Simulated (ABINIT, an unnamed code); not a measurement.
# AlN (F-43m): G0W0 on several meshes in ABINIT, part 2 of 2

Wanted: mesh dependence of G0W0 for AlN (F-43m).

ABINIT 10.8.3.22 (patched build); PBE and many-body steps on it, plane waves. Known limits of the many-body steps: not at the basis limit; coarse k mesh.

So far. Step 4 (6×6×6): The gap on the mesh goes from 3.32 eV to 4.27 eV, a correction of +0.95 eV. Step 5 (Empty states on the mesh, 4×4×4 mesh, 33 bands): On this mesh the gap is 3.325 eV.

### Step 7. 4×4×4

This step: G0W0 on PBE, plane waves, norm-conserving pseudopotentials.

Contents of run.abi:

```
acell 3*1.0 Angstrom
rprim 
  -0.000000000000 2.183993559600 2.183993559600
  2.183993559600 -0.000000000000 2.183993559600
  2.183993559600 2.183993559600 -0.000000000000
ntypat 2
znucl 13 7
natom 2
typat 1 2
xred 
  0.000000000000 0.000000000000 0.000000000000
  0.750000000000 0.750000000000 0.750000000000
pp_dirpath "pseudos"
pseudos "Al.upf, N.upf"
ecut 36
ngkpt 4 4 4
nshiftk 1
shiftk 0 0 0
kptopt 1
chksymbreak 0
istwfk *1
occopt 1
irdwfk 1
optdriver 4
nband 29
gwcalctyp 0
ecutsigx 36
symsigma 1
nkptgw 2
kptgw 
  0.0000000000 0.0000000000 0.0000000000
  0.5000000000 0.5000000000 0.0000000000
bdgw 
  2 8
  3 6
ecuteps 5.2
irdscr 1
ppmodel 1
indata_prefix "in"
outdata_prefix "out"
tmpdata_prefix "tmp"
```

On the command line:

```bash
> abinit run.abi > log
```

Numbers of over 12 decimals in the logs are rounded to 6 here.

What it wrote:

```text
.Version 10.8.3.22 of ABINIT. v10.8.2 released Aug 2026.

 Symmetries : space group F-4 3 m (#216); Bravais cF (face-center cubic)
[... echo of the input left out ...]
== DATASET  1 ==================================================================
-   mpi_nproc: 1, omp_nthreads: -1 (-1 if OMP is not activated)

--- !DatasetInfo
iteration_state: {dtset: 1, }
dimensions: {natom: 2, nkpt: 8, mband: 29, nsppol: 1, nspinor: 1, nspden: 1, mpw: 1475, }
cutoff_energies: {ecut:  36.0, pawecutdg:  -1.0, }
electrons: {nelect:   8.00000000E+00, charge:   0.00000000E+00, occopt:   1.00000000E+00, tsmear:   1.00000000E-02, }

 SIGMA: Calculation of the GW corrections

 Based on a program developped by R.W. Godby, V. Olevano, G. Onida, and L. Reining.
 Incorporated in ABINIT by V. Olevano, G.-M. Rignanese, and M. Torrent.
.Using double precision arithmetic ; gwpc =  8

[... cell and pseudopotentials left out ...]
--------------------------------------------------------------------------------

 ==== K-mesh for the wavefunctions ====
 Number of points in the irreducible wedge :     8
[... list of points left out ...]
 Together with 24 symmetry operations and time-reversal symmetry
 yields    64 points in the full Brillouin Zone.

 ==== Q-mesh for screening function ====
 Number of points in the irreducible wedge :     8
[... list of points left out ...]
 Together with 24 symmetry operations and time-reversal symmetry
 yields    64 points in the full Brillouin Zone.

 vcoul_init : cutoff-mode = AUXILIARY_FUNCTION
 q-points for optical limit:   1
     1)      0.000010    0.000020    0.000030
 setmesh: FFT mesh size selected  =    32x   32x   32
          total number of points  =        32768

 Number of electrons calculated from density =    8.0000; Expected =    8.0000
[...]
number of omega for Sigma on real axis              0
 max omega for Sigma on real axis  [eV]           0.00
 zcut for avoiding poles [eV]                     0.10

 EPSILON^-1 parameters (SCR file):
 dimension of the eps^-1 matrix on file             65
 dimension of the eps^-1 matrix used                65
 number of plane-waves for wavefunctions          1459
 number of bands                                    29
 number of q-points in IBZ                           8
 number of frequencies                               2
 number of real frequencies                          1
 number of imag frequencies                          1

 matrix elements of self-energy operator (all in [eV])

 Perturbative Calculation

--- !SelfEnergy_ee
iteration_state: {dtset: 1, }
kpoint     : [   0.000,    0.000,    0.000, ]
spin       : 1
KS_gap     :    4.192
QP_gap     :    5.418
Delta_QP_KS:    1.226
data: !SigmaeeData |
     Band     E0 <VxcDFT>   SigX SigC(E0)      Z dSigC/dE  Sig(E)    E-E0       E
        2   5.159 -16.969 -21.026   3.617   0.790  -0.265 -17.317  -0.348   4.810
        3   5.159 -16.969 -21.026   3.617   0.790  -0.265 -17.317  -0.348   4.810
        4   5.159 -16.969 -21.026   3.617   0.790  -0.265 -17.317  -0.348   4.810
[...]
--- !SelfEnergy_ee
iteration_state: {dtset: 1, }
kpoint     : [   0.500,    0.500,    0.000, ]
spin       : 1
KS_gap     :    5.100
QP_gap     :    6.368
Delta_QP_KS:    1.267
data: !SigmaeeData |
     Band     E0 <VxcDFT>   SigX SigC(E0)      Z dSigC/dE  Sig(E)    E-E0       E
[...]
5   8.483  -9.184  -4.869  -3.641   0.836  -0.197  -8.621   0.562   9.046
        6  13.810  -9.447  -4.311  -4.114   0.838  -0.194  -8.591   0.856  14.666

== END DATASET(S) ==============================================================
================================================================================

 -outvars: echo values of variables after computation  --------
           etotal      0.0000000000E+00
            nband          29
             nkpt           8
          spgroup         216
 [... the other variables as echoed above ...]

 Calculation completed.
```

This step gave:

| Property | Result |
| --- | --- |
| G0W0 gap on the points computed | 4.236 eV |
| starting gap on the mesh | 3.325 eV |
| k of the valence top | 0, 0, 0 |
| k of the conduction bottom | 0.5, 0.5, 0 |
| Z at the valence top | 0.79 |
| Z at the conduction bottom | 0.836 |
| least direct G0W0 gap on the computed points | 5.418 eV |

Against G0W0 in ABINIT (6×6×6 mesh, 29 bands, screening to 141.5 eV, Godby-Needs plasmon pole), the gap moves by −0.039 eV.

### Step 8. Empty states on the mesh, 8×8×8 mesh, 33 bands

This step: DFT, PBE, plane waves, norm-conserving pseudopotentials.

run.abi: that of step 7 with these lines changed.

```diff
@@ -15,3 +15,3 @@
 ecut 36
-ngkpt 4 4 4
+ngkpt 8 8 8
 nshiftk 1
@@ -20,20 +20,10 @@
 chksymbreak 0
+iscf -2
+irdden 1
 istwfk *1
-occopt 1
-irdwfk 1
-optdriver 4
-nband 29
-gwcalctyp 0
-ecutsigx 36
-symsigma 1
-nkptgw 2
-kptgw 
-  0.0000000000 0.0000000000 0.0000000000
-  0.5000000000 0.5000000000 0.0000000000
-bdgw 
-  2 8
-  3 6
-ecuteps 5.2
-irdscr 1
-ppmodel 1
+nband 33
+nbdbuf 4
+tolwfr 1e-09
+nstep 60
+prtvol 0
 indata_prefix "in"
```

On the command line:

```bash
> abinit run.abi > log
```

What it wrote:

```text
.Version 10.8.3.22 of ABINIT. v10.8.2 released Aug 2026.

 Symmetries : space group F-4 3 m (#216); Bravais cF (face-center cubic)
[... echo of the input left out ...]
== DATASET  1 ==================================================================
-   mpi_nproc: 1, omp_nthreads: -1 (-1 if OMP is not activated)

--- !DatasetInfo
iteration_state: {dtset: 1, }
dimensions: {natom: 2, nkpt: 29, mband: 33, nsppol: 1, nspinor: 1, nspden: 1, mpw: 1475, }
cutoff_energies: {ecut:  36.0, pawecutdg:  -1.0, }
[...]
1.45884    1.45884    1.83537    1.83537    1.83537    1.89660    1.89660    2.04268
   2.04268    2.04268    2.38311    2.48280    2.48280    2.48280    2.60344    2.60441
   2.62523
 prteigrs : prtvol=0 or 1, do not print more k-points.

== END DATASET(S) ==============================================================
================================================================================

 -outvars: echo values of variables after computation  --------
            nband          33
             nkpt          29
          spgroup         216
 [... the other variables as echoed above ...]

 Calculation completed.
```

This step gave:

- gap: 3.325 eV
- k of the valence top: 0, 0, 0
- k of the conduction bottom: 0.5, 0.5, 0
- least direct gap: 4.192 eV
- k points computed: 29
- lowest point of the top converged band, above the valence top: 54.3855 eV

On this mesh the gap is 3.325 eV.

### Step 9. Screening, 8×8×8 mesh, 29 bands, screening to 141.5 eV

This step: RPA screening on PBE, plane waves, norm-conserving pseudopotentials.

run.abi: that of step 8 with these lines changed.

```diff
@@ -20,10 +20,11 @@
 chksymbreak 0
-iscf -2
-irdden 1
 istwfk *1
-nband 33
-nbdbuf 4
-tolwfr 1e-09
-nstep 60
-prtvol 0
+occopt 1
+irdwfk 1
+optdriver 3
+nband 29
+ecuteps 5.2
+inclvkb 2
+awtr 1
+symchi 1
 indata_prefix "in"
```

On the command line:

```bash
> abinit run.abi > log
```

What it wrote:

```text
.Version 10.8.3.22 of ABINIT. v10.8.2 released Aug 2026.

 Symmetries : space group F-4 3 m (#216); Bravais cF (face-center cubic)
[... echo of the input left out ...]
== DATASET  1 ==================================================================
-   mpi_nproc: 1, omp_nthreads: -1 (-1 if OMP is not activated)

--- !DatasetInfo
iteration_state: {dtset: 1, }
dimensions: {natom: 2, nkpt: 29, mband: 29, nsppol: 1, nspinor: 1, nspden: 1, mpw: 1475, }
cutoff_energies: {ecut:  36.0, pawecutdg:  -1.0, }
[...]
--------------------------------------------------------------------------------
[... chi0 elements left out ...]
 For q-point:  0.000010 0.000020 0.000030
  dielectric constant =   4.2847
  dielectric constant without local fields =   4.7057

  Average fulfillment of the sum rule on Im[epsilon] for q-point    1 :     55.30  [%]
[... wings left out ...]
  q-point number  2        q = ( 0.125000, 0.000000, 0.000000) [r.l.u.]
--------------------------------------------------------------------------------
[... chi0 elements left out ...]
  Average fulfillment of the sum rule on Im[epsilon] for q-point    2 :     84.01  [%]

 [... 27 further q-points ...]
```

Numbers from this step:

| Item | Value |
| --- | --- |
| ε∞ with local fields, on this mesh, along the program's q direction | 4.285 |
| the same without local fields | 4.706 |
| plasma frequency | 23.01 eV |
| plane waves in the screening matrix | 65 |

### Step 10. 8×8×8

This step: G0W0 on PBE, plane waves, norm-conserving pseudopotentials.

run.abi: that of step 9 with these lines changed.

```diff
@@ -23,8 +23,17 @@
 irdwfk 1
-optdriver 3
+optdriver 4
 nband 29
+gwcalctyp 0
+ecutsigx 36
+symsigma 1
+nkptgw 2
+kptgw 
+  0.0000000000 0.0000000000 0.0000000000
+  0.5000000000 0.5000000000 0.0000000000
+bdgw 
+  2 8
+  3 6
 ecuteps 5.2
-inclvkb 2
-awtr 1
-symchi 1
+irdscr 1
+ppmodel 1
 indata_prefix "in"
```

On the command line:

```bash
> abinit run.abi > log
```

What it wrote:

```text
.Version 10.8.3.22 of ABINIT. v10.8.2 released Aug 2026.

 Symmetries : space group F-4 3 m (#216); Bravais cF (face-center cubic)
[... echo of the input left out ...]
== DATASET  1 ==================================================================
-   mpi_nproc: 1, omp_nthreads: -1 (-1 if OMP is not activated)

--- !DatasetInfo
iteration_state: {dtset: 1, }
dimensions: {natom: 2, nkpt: 29, mband: 29, nsppol: 1, nspinor: 1, nspden: 1, mpw: 1475, }
cutoff_energies: {ecut:  36.0, pawecutdg:  -1.0, }
[...]
Band     E0 <VxcDFT>   SigX SigC(E0)      Z dSigC/dE  Sig(E)    E-E0       E
[...]
5   8.483  -9.207  -5.053  -3.504   0.838  -0.194  -8.662   0.545   9.029
        6  13.810  -9.462  -4.398  -4.049   0.840  -0.191  -8.610   0.852  14.662

== END DATASET(S) ==============================================================
================================================================================

 -outvars: echo values of variables after computation  --------
           etotal      0.0000000000E+00
            nband          29
             nkpt          29
          spgroup         216
 [... the other variables as echoed above ...]

 Calculation completed.
```

This step gave:

| Property | Result |
| --- | --- |
| G0W0 gap on the points computed | 4.277 eV |
| starting gap on the mesh | 3.325 eV |
| k of the valence top | 0, 0, 0 |
| k of the conduction bottom | 0.5, 0.5, 0 |
| least direct G0W0 gap on the computed points | 5.436 eV |

Against G0W0 in ABINIT (6×6×6 mesh, 29 bands, screening to 141.5 eV, Godby-Needs plasmon pole), the gap moves by +0.002 eV.

### Step 11. The runs together

```
  run   mesh  bands  screening cutoff (eV)  DFT gap (eV)  gap on the mesh (eV)  direct (eV)  ε∞ used
6×6×6  6×6×6     29                  141.5         3.325                 4.275        5.441     4.37
4×4×4  4×4×4     29                  141.5         3.325                 4.236        5.418     4.91
8×8×8  8×8×8     29                  141.5         3.325                 4.277        5.436     4.28
```

### Step 12. Results

```json
{
 "6×6×6": "4.275 eV",
 "4×4×4": "4.236 eV",
 "8×8×8": "4.277 eV",
 "known limits": "not at the basis limit; coarse k mesh"
}
```

**Reading.** 4×4×4: −0.039 eV against 6×6×6. 8×8×8: +0.002 eV against 6×6×6. Bands and cutoff are finite, so the gap is not at the basis limit. The miss can reach some tenths of an eV and take either sign; the mesh is an error of its own. In the G0W0 runs levels were corrected at 2 k points alone, so a gap called «on the mesh» is the least over those, and an edge elsewhere would be missed.

[Paths, hosts, dates, memory and timing lines, banners, echoed tables and standing remarks are left out of the program output.]

[Logs are printed without paths, hosts, clocks, repeated set-up lines and the standing remarks that a program may print on its own settings, such as how far it seeks lower states.]

[Runs of the session that timed out or met a known fault of the program may be left out.]

[Hosts, paths, dates, database ids (printed as entryN), source tags and the programs' standing remarks are cut or masked in the printed files.]

[G0W0 gaps are taken among the corrected bands and points alone; a level outside them can change the order at an edge.]

[Where the unnamed code stands beside ABINIT at settings called matched, ABINIT's density can come from a denser mesh and the files from another edition; pairs whose starting gaps differed by over 0.03 eV were left out, so agreement reads better than it is.]
